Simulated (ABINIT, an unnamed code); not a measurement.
# A GW chain in ABINIT: RbBr (Pm-3m), part 2 of 3

Aim: the G0W0 gap of RbBr (Pm-3m) on LDA, step by step.

ABINIT 10.8.3.22 (patched build); LDA and many-body steps on it, plane waves. Known limits of the many-body steps: not at the basis limit; no spin-orbit coupling; coarse k mesh.

So far. Step 2 (Ground state): The gap is indirect, with the least direct gap 0.16 eV higher.

## Step 3: Bands along the symmetry lines

Level of this step: DFT, LDA, plane waves, norm-conserving pseudopotentials (ABINIT).

The cheap functional maps the bands first; the places of the edges decide which points the dearer methods must see.

run.abi

```
acell 3*1.0 Angstrom
rprim 
  4.126077300000 0.000000000000 0.000000000000
  0.000000000000 4.126077300000 0.000000000000
  0.000000000000 0.000000000000 4.126077300000
ntypat 2
znucl 37 35
natom 2
typat 1 2
xred 
  0.000000000000 0.000000000000 0.000000000000
  0.500000000000 0.500000000000 0.500000000000
pp_dirpath "pseudos"
pseudos "Rb.upf, Br.upf"
ecut 18
iscf -2
irdden 1
kptopt 0
nkpt 50
kpt 
  0.00000000 0.00000000 0.00000000
  0.00000000 0.06250000 0.00000000
  0.00000000 0.12500000 0.00000000
  0.00000000 0.18750000 0.00000000
  0.00000000 0.25000000 0.00000000
  0.00000000 0.31250000 0.00000000
  0.00000000 0.37500000 0.00000000
  0.00000000 0.43750000 0.00000000
  0.00000000 0.50000000 0.00000000
  0.06250000 0.50000000 0.00000000
  0.12500000 0.50000000 0.00000000
  0.18750000 0.50000000 0.00000000
  0.25000000 0.50000000 0.00000000
  0.31250000 0.50000000 0.00000000
  0.37500000 0.50000000 0.00000000
  0.43750000 0.50000000 0.00000000
  0.50000000 0.50000000 0.00000000
  0.43750000 0.43750000 0.00000000
  0.37500000 0.37500000 0.00000000
  0.31250000 0.31250000 0.00000000
  0.25000000 0.25000000 0.00000000
  0.18750000 0.18750000 0.00000000
  0.12500000 0.12500000 0.00000000
  0.06250000 0.06250000 0.00000000
  0.00000000 0.00000000 0.00000000
  0.06250000 0.06250000 0.06250000
  0.12500000 0.12500000 0.12500000
  0.18750000 0.18750000 0.18750000
  0.25000000 0.25000000 0.25000000
  0.31250000 0.31250000 0.31250000
  0.37500000 0.37500000 0.37500000
  0.43750000 0.43750000 0.43750000
  0.50000000 0.50000000 0.50000000
  0.43750000 0.50000000 0.43750000
  0.37500000 0.50000000 0.37500000
  0.31250000 0.50000000 0.31250000
  0.25000000 0.50000000 0.25000000
  0.18750000 0.50000000 0.18750000
  0.12500000 0.50000000 0.12500000
  0.06250000 0.50000000 0.06250000
  0.00000000 0.50000000 0.00000000
  0.50000000 0.50000000 0.50000000
  0.50000000 0.50000000 0.43750000
  0.50000000 0.50000000 0.37500000
  0.50000000 0.50000000 0.31250000
  0.50000000 0.50000000 0.25000000
  0.50000000 0.50000000 0.18750000
  0.50000000 0.50000000 0.12500000
  0.50000000 0.50000000 0.06250000
  0.50000000 0.50000000 0.00000000
istwfk *1
nband 15
nbdbuf 2
tolwfr 1e-08
nstep 40
prtwf 0
prtvol 0
indata_prefix "in"
outdata_prefix "out"
tmpdata_prefix "tmp"
```

On the command line:

```
> abinit run.abi > log
```

Numbers of over 12 decimals in the logs are rounded to 6 here.

Output:

```text
.Version 10.8.3.22 of ABINIT. v10.8.2 released Aug 2026.

 Symmetries : space group Pm -3 m (#221); Bravais cP (primitive cubic)
[... echo of the input left out ...]
== DATASET  1 ==================================================================
-   mpi_nproc: 1, omp_nthreads: -1 (-1 if OMP is not activated)

--- !DatasetInfo
iteration_state: {dtset: 1, }
dimensions: {natom: 2, nkpt: 50, mband: 15, nsppol: 1, nspinor: 1, nspden: 1, mpw: 1755, }
cutoff_energies: {ecut:  18.0, pawecutdg:  -1.0, }
electrons: {nelect:   1.60000000E+01, charge:   0.00000000E+00, occopt:   1.00000000E+00, tsmear:   1.00000000E-02, }

 Real(R)+Recip(G) space primitive vectors, cartesian coordinates (Bohr,Bohr^-1):
 R(1)=  7.7971561  0.0000000  0.0000000  G(1)=  0.1282519  0.0000000  0.0000000
 R(2)=  0.0000000  7.7971561  0.0000000  G(2)=  0.0000000  0.1282519  0.0000000
 R(3)=  0.0000000  0.0000000  7.7971561  G(3)=  0.0000000  0.0000000  0.1282519
 Unit cell volume ucvol=  4.7403312E+02 bohr^3
 Angles (23,13,12)=  9.00000000E+01  9.00000000E+01  9.00000000E+01 degrees

 getcut: wavevector=  0.0000  0.0000  0.0000  ngfft=  30  30  30
         ecut(hartree)=     18.000   => boxcut(ratio)=   2.01458

--- Pseudopotential description ------------------------------------------------
- Rb Generated using ONCVPSP code by D. R. Hamann
- 37.00000   9.00000  180309                  znucl, zion, pspdat
12 -1012 2 -1 2226                            pspcod,pspxc,lmax,lloc,mmax
     nproj     2     2     2
  pspatm : epsatm=   34.43095479
         --- l  ekb(1:nproj) -->
             0    9.016699   -0.508289
             1    3.217695   -0.387021
             2    1.152608   -1.054299
 pspatm: atomic psp has been read  and splines computed

- Br Generated using ONCVPSP code by D. R. Hamann
- 35.00000   7.00000  180309                  znucl, zion, pspdat
12 -1012 2 -1 1084                            pspcod,pspxc,lmax,lloc,mmax
     nproj     2     2     2
  pspatm : epsatm=   10.24179696
         --- l  ekb(1:nproj) -->
[...]
pspatm: atomic psp has been read  and splines computed

--------------------------------------------------------------------------------

================================================================================
 prteigrs : about to open file out_EIG
 Non-SCF case, kpt    1 (  0.00000  0.00000  0.00000), residuals and eigenvalues=
  2.39E-09  4.89E-09  1.55E-09  2.73E-09  6.38E-09  1.12E-09  2.26E-09  4.02E-09
  5.20E-09  3.50E-09  6.43E-09  1.19E-09  9.57E-09  2.92E-08  3.44E-06
 -9.2222E-01 -4.6889E-01 -3.3326E-01 -3.3326E-01 -3.3326E-01 -8.1143E-03
 -8.1143E-03 -8.1143E-03  1.3270E-01  1.9317E-01  1.9317E-01  3.5873E-01
[...]
Non-SCF case, kpt    2 (  0.00000  0.06250  0.00000), residuals and eigenvalues=
  9.84E-09  1.83E-09  1.20E-09  2.92E-09  8.92E-09  2.26E-09  3.48E-09  9.28E-09
[...]
2.38E-09  4.81E-09  2.63E-09  2.90E-09  7.72E-09  2.24E-09  3.76E-09  8.81E-09
  5.98E-09  1.49E-09  5.69E-09  4.03E-09  9.21E-09  6.43E-09  1.88E-06
[...]
Non-SCF case, kpt   49 (  0.50000  0.50000  0.06250), residuals and eigenvalues=
[...]
Non-SCF case, kpt   50 (  0.50000  0.50000  0.00000), residuals and eigenvalues=
[...]
-9.2066E-01 -4.6187E-01 -3.4532E-01 -3.4532E-01 -3.3007E-01 -4.1899E-02
 -4.1899E-02 -2.2786E-03  1.8122E-01  2.1664E-01  2.8405E-01  2.8405E-01
[...]
--- !ResultsGS
iteration_state: {dtset: 1, }
comment   : Summary of ground state results
lattice_vectors:
- [  7.7971561,   0.0000000,   0.0000000, ]
- [  0.0000000,   7.7971561,   0.0000000, ]
- [  0.0000000,   0.0000000,   7.7971561, ]
lattice_lengths: [   7.79716,    7.79716,    7.79716, ]
lattice_angles: [ 90.000,  90.000,  90.000, ] # degrees, (23, 13, 12)
lattice_volume:   4.7403312E+02
convergence: {deltae:  0.000E+00, res2:  0.000E+00, residm:  9.977E-09, diffor:  0.000E+00, }
etotal    :  -4.30166251E+01
entropy   :   0.00000000E+00
fermie    :  -2.27857839E-03
cartesian_stress_tensor: null
pressure_GPa: null
xred      :
- [  0.0000E+00,   0.0000E+00,   0.0000E+00, Rb]
- [  5.0000E-01,   5.0000E-01,   5.0000E-01, Br]
cartesian_forces: null
force_length_stats: {min: null, max: null, mean: null, }

 Integrated electronic density in atomic spheres:
 ------------------------------------------------
 Atom  Sphere_radius  Integrated_density
[...]
================================================================================

 ----iterations are completed or convergence reached----

 Mean square residual over all n,k,spin=   49.158E-10; max=  99.771E-10
 reduced coordinates (array xred) for    2 atoms
       0.000000000000      0.000000000000      0.000000000000
       0.500000000000      0.500000000000      0.500000000000

 cartesian coordinates (angstrom) at end:
    1      0.000000     0.000000     0.000000
    2      2.063039     2.063039     2.063039
 length scales=  1.889726125908  1.889726125908  1.889726125908 bohr
              =  1.000000000000  1.000000000000  1.000000000000 angstroms
 prteigrs : about to open file out_EIG
 Eigenvalues (hartree) for nkpt=  50  k points:
 kpt#   1, nband= 15, wtk=  1.00000, kpt=  0.0000  0.0000  0.0000 (reduced coord)
[...]
kpt#   2, nband= 15, wtk=  1.00000, kpt=  0.0000  0.0625  0.0000 (reduced coord)
[...]
kpt#   3, nband= 15, wtk=  1.00000, kpt=  0.0000  0.1250  0.0000 (reduced coord)
[...]
kpt#  49, nband= 15, wtk=  1.00000, kpt=  0.5000  0.5000  0.0625 (reduced coord)
  -0.92067   -0.46172   -0.34521   -0.34521   -0.33057   -0.04233   -0.04233   -0.00486
   0.18407    0.22123    0.28376    0.28376    0.37987    0.37987    0.42383
 kpt#  50, nband= 15, wtk=  1.00000, kpt=  0.5000  0.5000  0.0000 (reduced coord)
  -0.92066   -0.46187   -0.34532   -0.34532   -0.33007   -0.04190   -0.04190   -0.00228
   0.18122    0.21664    0.28405    0.28405    0.38126    0.38127    0.42120

== END DATASET(S) ==============================================================
================================================================================

 -outvars: echo values of variables after computation  --------
            nband          15
             nkpt          50
          spgroup         221
 [... the other variables as echoed above ...]

 Calculation completed.
```

This step gave:

| Quantity | Value |
| --- | --- |
| gap | 3.673 eV |
| k of the valence top | 0.5, 0.5, 0 |
| k of the conduction bottom | 0, 0, 0 |
| least direct gap | 3.832 eV |

The gap is 3.673 eV, as in the run before at this level.

Electronic bands along the path, in eV, zero at the top of the highest filled band; v1 is the highest filled band, c1 the lowest empty one:

| point | v4 | v3 | v2 | v1 | c1 | c2 | c3 | c4 |
| --- | --- | --- | --- | --- | --- | --- | --- | --- |
| Γ | -9.01 | -0.16 | -0.16 | -0.16 | 3.67 | 5.32 | 5.32 | 9.82 |
| halfway | -8.98 | -1.12 | -0.20 | -0.20 | 5.00 | 5.78 | 6.54 | 9.59 |
| X | -8.96 | -1.80 | -0.24 | -0.24 | 6.62 | 6.77 | 7.34 | 8.49 |
| halfway | -8.94 | -1.45 | -0.70 | -0.12 | 5.88 | 6.43 | 8.07 | 8.56 |
| M | -8.92 | -1.08 | -1.08 | 0.00 | 4.99 | 5.96 | 7.79 | 7.79 |
| halfway | -8.96 | -1.10 | -0.70 | -0.16 | 5.58 | 6.22 | 7.34 | 8.60 |
| Γ | -9.01 | -0.16 | -0.16 | -0.16 | 3.67 | 5.32 | 5.32 | 9.82 |
| halfway | -9.07 | -0.89 | -0.78 | -0.78 | 6.53 | 7.24 | 7.24 | 7.74 |
| R | -9.25 | -1.38 | -1.38 | -1.38 | 7.95 | 7.95 | 7.95 | 9.17 |
| halfway | -9.10 | -1.33 | -0.87 | -0.61 | 6.47 | 7.13 | 7.14 | 8.73 |
| X | -8.96 | -1.80 | -0.24 | -0.24 | 6.62 | 6.77 | 7.34 | 8.49 |
| jump to R | -9.25 | -1.38 | -1.38 | -1.38 | 7.95 | 7.95 | 7.95 | 9.17 |
| halfway | -9.09 | -1.23 | -1.23 | -0.78 | 6.14 | 7.54 | 7.76 | 7.76 |
| M | -8.92 | -1.08 | -1.08 | 0.00 | 4.99 | 5.96 | 7.79 | 7.79 |

The electronic bands as a text plot (rows in eV, shown from -8.0 to 8.6 only):

```
    8.2 |       ++  ++  ++++            ++ ++ +++     +++++ +
    7.5 |     ++++++  ++++  ++          ++++++  ++++    +++++++++
    6.8 |   ++ +++++          +       +++++++    +++++++++  + +
    6.1 |  + ++    +++++++++++++     +              +        + ++
    5.5 |+++++       +  ++++++ ++++++ ++                      ++
    4.8 |  ++         ++      ++     +                          +
    4.1 |++                     ++ ++
    3.4 |                         +
    2.7 |
    2.0 |
    1.3 |
    0.6 |
   -0.1 |*****************************                ****     **
   -0.8 | **       *************     ********     ******    *** *
   -1.4 |   **** ****** ******             ************** ******
   -2.1 |       *                                        *
   -2.8 |
   -3.5 |
   -4.2 |
   -4.9 |
   -5.6 |
   -6.3 |
   -7.0 |
   -7.7 |
         Γ      X      M          Γ            R        X|R     M
```

## Step 4: Empty states on the mesh, 4×4×4 mesh, 46 bands

The sums over transitions need many empty states on a uniform mesh; this step solves for them.

run.abi

```
acell 3*1.0 Angstrom
rprim 
  4.126077300000 0.000000000000 0.000000000000
  0.000000000000 4.126077300000 0.000000000000
  0.000000000000 0.000000000000 4.126077300000
ntypat 2
znucl 37 35
natom 2
typat 1 2
xred 
  0.000000000000 0.000000000000 0.000000000000
  0.500000000000 0.500000000000 0.500000000000
pp_dirpath "pseudos"
pseudos "Rb.upf, Br.upf"
ecut 18
ngkpt 4 4 4
nshiftk 1
shiftk 0 0 0
kptopt 1
chksymbreak 0
iscf -2
irdden 1
istwfk *1
nband 46
nbdbuf 4
tolwfr 1e-09
nstep 60
prtvol 0
indata_prefix "in"
outdata_prefix "out"
tmpdata_prefix "tmp"
```

On the command line:

```
> abinit run.abi > log
```

Output:

```text
.Version 10.8.3.22 of ABINIT. v10.8.2 released Aug 2026.

 Symmetries : space group Pm -3 m (#221); Bravais cP (primitive cubic)
[... echo of the input left out ...]
== DATASET  1 ==================================================================
-   mpi_nproc: 1, omp_nthreads: -1 (-1 if OMP is not activated)

--- !DatasetInfo
iteration_state: {dtset: 1, }
dimensions: {natom: 2, nkpt: 10, mband: 46, nsppol: 1, nspinor: 1, nspden: 1, mpw: 1750, }
cutoff_energies: {ecut:  18.0, pawecutdg:  -1.0, }
electrons: {nelect:   1.60000000E+01, charge:   0.00000000E+00, occopt:   1.00000000E+00, tsmear:   1.00000000E-02, }

 Real(R)+Recip(G) space primitive vectors, cartesian coordinates (Bohr,Bohr^-1):
 R(1)=  7.7971561  0.0000000  0.0000000  G(1)=  0.1282519  0.0000000  0.0000000
 R(2)=  0.0000000  7.7971561  0.0000000  G(2)=  0.0000000  0.1282519  0.0000000
 R(3)=  0.0000000  0.0000000  7.7971561  G(3)=  0.0000000  0.0000000  0.1282519
 Unit cell volume ucvol=  4.7403312E+02 bohr^3
 Angles (23,13,12)=  9.00000000E+01  9.00000000E+01  9.00000000E+01 degrees

 getcut: wavevector=  0.0000  0.0000  0.0000  ngfft=  30  30  30
         ecut(hartree)=     18.000   => boxcut(ratio)=   2.01458

--- Pseudopotential description ------------------------------------------------
- Rb Generated using ONCVPSP code by D. R. Hamann
- 37.00000   9.00000  180309                  znucl, zion, pspdat
12 -1012 2 -1 2226                            pspcod,pspxc,lmax,lloc,mmax
     nproj     2     2     2
  pspatm : epsatm=   34.43095479
         --- l  ekb(1:nproj) -->
             0    9.016699   -0.508289
             1    3.217695   -0.387021
             2    1.152608   -1.054299
 pspatm: atomic psp has been read  and splines computed

- Br Generated using ONCVPSP code by D. R. Hamann
- 35.00000   7.00000  180309                  znucl, zion, pspdat
12 -1012 2 -1 1084                            pspcod,pspxc,lmax,lloc,mmax
     nproj     2     2     2
  pspatm : epsatm=   10.24179696
         --- l  ekb(1:nproj) -->
[...]
pspatm: atomic psp has been read  and splines computed

--------------------------------------------------------------------------------

================================================================================
 prteigrs : about to open file out_EIG
 Non-SCF case, kpt    1 (  0.00000  0.00000  0.00000), residuals and eigenvalues=
  8.51E-10  3.23E-10  1.93E-10  3.83E-10  9.50E-10  8.75E-11  2.01E-10  3.23E-10
  7.03E-11  1.12E-10  4.09E-10  7.36E-11  1.22E-10  8.50E-10  2.91E-11  1.18E-10
  4.83E-11  2.23E-10  9.07E-10  8.03E-11  1.13E-10  3.92E-10  1.06E-10  1.85E-10
[...]
8.77E-10  8.97E-10  1.13E-08  1.08E-07  2.00E-06  9.25E-05
 -9.2222E-01 -4.6889E-01 -3.3326E-01 -3.3326E-01 -3.3326E-01 -8.1143E-03
 -8.1143E-03 -8.1143E-03  1.3270E-01  1.9317E-01  1.9317E-01  3.5873E-01
[...]
1.1340E+00  1.1340E+00  1.2003E+00  1.2003E+00  1.2003E+00  1.3057E+00
  1.3057E+00  1.3057E+00  1.3445E+00  1.3449E+00
 prteigrs : prtvol=0 or 1, do not print more k-points.

--- !ResultsGS
iteration_state: {dtset: 1, }
comment   : Summary of ground state results
lattice_vectors:
- [  7.7971561,   0.0000000,   0.0000000, ]
- [  0.0000000,   7.7971561,   0.0000000, ]
- [  0.0000000,   0.0000000,   7.7971561, ]
lattice_lengths: [   7.79716,    7.79716,    7.79716, ]
lattice_angles: [ 90.000,  90.000,  90.000, ] # degrees, (23, 13, 12)
lattice_volume:   4.7403312E+02
convergence: {deltae:  0.000E+00, res2:  0.000E+00, residm:  9.967E-10, diffor:  0.000E+00, }
etotal    :  -4.30166251E+01
entropy   :   0.00000000E+00
fermie    :  -2.27857839E-03
cartesian_stress_tensor: null
pressure_GPa: null
xred      :
- [  0.0000E+00,   0.0000E+00,   0.0000E+00, Rb]
- [  5.0000E-01,   5.0000E-01,   5.0000E-01, Br]
cartesian_forces: null
force_length_stats: {min: null, max: null, mean: null, }

 Integrated electronic density in atomic spheres:
 ------------------------------------------------
 Atom  Sphere_radius  Integrated_density
[...]
================================================================================

 ----iterations are completed or convergence reached----

 Mean square residual over all n,k,spin=   38.171E-11; max=  99.670E-11
 reduced coordinates (array xred) for    2 atoms
       0.000000000000      0.000000000000      0.000000000000
       0.500000000000      0.500000000000      0.500000000000

 cartesian coordinates (angstrom) at end:
    1      0.000000     0.000000     0.000000
    2      2.063039     2.063039     2.063039
 length scales=  1.889726125908  1.889726125908  1.889726125908 bohr
              =  1.000000000000  1.000000000000  1.000000000000 angstroms
 prteigrs : about to open file out_EIG
 Eigenvalues (hartree) for nkpt=  10  k points:
 kpt#   1, nband= 46, wtk=  0.01563, kpt=  0.0000  0.0000  0.0000 (reduced coord)
[...]
0.60908    0.72510    0.79240    0.87118    0.87118    0.94962    0.94962    0.94962
   1.05291    1.05291    1.12456    1.13399    1.13399    1.13399    1.20032    1.20032
   1.20032    1.30568    1.30568    1.30569    1.34455    1.34488
 prteigrs : prtvol=0 or 1, do not print more k-points.

== END DATASET(S) ==============================================================
================================================================================

 -outvars: echo values of variables after computation  --------
            nband          46
             nkpt          10
          spgroup         221
 [... the other variables as echoed above ...]

 Calculation completed.
```

Numbers from this step:

- gap: 3.673 eV
- k of the valence top: 0.5, 0.5, 0
- k of the conduction bottom: 0, 0, 0
- least direct gap: 3.832 eV
- k points computed: 10
- lowest point of the top converged band, above the valence top: 30.42 eV

On this mesh the gap is 3.673 eV.

## Step 5: Screening, 4×4×4 mesh, 42 bands, screening to 98 eV

The RPA dielectric matrix is built and inverted for each q.

This step: RPA screening on LDA, plane waves, norm-conserving pseudopotentials.

Edit run.abi of step 4 so:

```diff
@@ -20,10 +20,11 @@
 chksymbreak 0
-iscf -2
-irdden 1
 istwfk *1
-nband 46
-nbdbuf 4
-tolwfr 1e-09
-nstep 60
-prtvol 0
+occopt 1
+irdwfk 1
+optdriver 3
+nband 42
+ecuteps 3.6
+inclvkb 2
+awtr 1
+symchi 1
 indata_prefix "in"
```

On the command line:

```
> abinit run.abi > log
```

Output:

```text
.Version 10.8.3.22 of ABINIT. v10.8.2 released Aug 2026.

 Symmetries : space group Pm -3 m (#221); Bravais cP (primitive cubic)
[... echo of the input left out ...]
== DATASET  1 ==================================================================
-   mpi_nproc: 1, omp_nthreads: -1 (-1 if OMP is not activated)

--- !DatasetInfo
iteration_state: {dtset: 1, }
dimensions: {natom: 2, nkpt: 10, mband: 42, nsppol: 1, nspinor: 1, nspden: 1, mpw: 1750, }
cutoff_energies: {ecut:  18.0, pawecutdg:  -1.0, }
electrons: {nelect:   1.60000000E+01, charge:   0.00000000E+00, occopt:   1.00000000E+00, tsmear:   1.00000000E-02, }

 SCREENING: Calculation of the susceptibility and dielectric matrices

 Based on a program developped by R.W. Godby, V. Olevano, G. Onida, and L. Reining.
 Incorporated in ABINIT by V. Olevano, G.-M. Rignanese, and M. Torrent.
.Using double precision arithmetic ; gwpc =  8

[... cell and pseudopotentials left out ...]
--------------------------------------------------------------------------------

 ==== K-mesh for the wavefunctions ====
 Number of points in the irreducible wedge :    10
[... list of points left out ...]
 Together with 48 symmetry operations and time-reversal symmetry
 yields    64 points in the full Brillouin Zone.

 ==== Q-mesh for the screening function ====
 Number of points in the irreducible wedge :    10
[... list of points left out ...]
 Together with 48 symmetry operations and time-reversal symmetry
 yields    64 points in the full Brillouin Zone.

 setmesh: FFT mesh size selected  =    24x   24x   24
          total number of points  =        13824

 vcoul_init : cutoff-mode = AUXILIARY_FUNCTION
 q-points for optical limit:   1
     1)      0.000010    0.000020    0.000030

- screening: taking advantage of time-reversal symmetry
- Maximum band index for partially occupied states nbvw = 8
- Remaining bands to be divided among processors   nbcw = 34
- Number of bands treated by each node ~34

 Number of electrons calculated from density =   16.0000; Expected =   16.0000
 average of density, n =  0.033753
 r_s =    1.9196
 omega_plasma =   17.7219 [eV]

 calculating chi0 at frequencies [eV] :
  1    0.000000E+00    0.000000E+00
  2    0.000000E+00    1.772194E+01

--------------------------------------------------------------------------------
  q-point number  1        q = ( 0.000000, 0.000000, 0.000000) [r.l.u.]
--------------------------------------------------------------------------------
[... chi0 elements left out ...]
 For q-point:  0.000010 0.000020 0.000030
  dielectric constant =   2.8529
  dielectric constant without local fields =   3.3855

  Average fulfillment of the sum rule on Im[epsilon] for q-point    1 :     60.30  [%]
[... wings left out ...]
  q-point number  2        q = ( 0.250000, 0.000000, 0.000000) [r.l.u.]
--------------------------------------------------------------------------------
[... chi0 elements left out ...]
  Average fulfillment of the sum rule on Im[epsilon] for q-point    2 :     83.31  [%]

 [... 8 further q-points ...]
```

This step gave:

```yaml
eps_infinity_with_local_fields_on_this_mesh_along_the_program_s_q_direction: 2.853
the_same_without_local_fields: 3.385
plasma_frequency: 17.72 eV
plane_waves_in_the_screening_matrix: 171
```

Local fields lower ε∞ by 16 %. On a Γ-centred mesh this coarse the value itself is usually too large, while a short band sum pulls it down.

[end of part 2 of 3]

[Paths, hosts, dates, memory and timing lines, banners, echoed tables and standing remarks are left out of the program output.]

[Logs are printed without paths, hosts, clocks, repeated set-up lines and the standing remarks that a program may print on its own settings, such as how far it seeks lower states.]

[Runs of the session that timed out or met a known fault of the program may be left out.]

[Hosts, paths, dates, database ids (printed as entryN), source tags and the programs' standing remarks are cut or masked in the printed files.]

[G0W0 gaps are taken among the corrected bands and points alone; a level outside them can change the order at an edge.]

[Where the unnamed code stands beside ABINIT at settings called matched, ABINIT's density can come from a denser mesh and the files from another edition; pairs whose starting gaps differed by over 0.03 eV were left out, so agreement reads better than it is.]
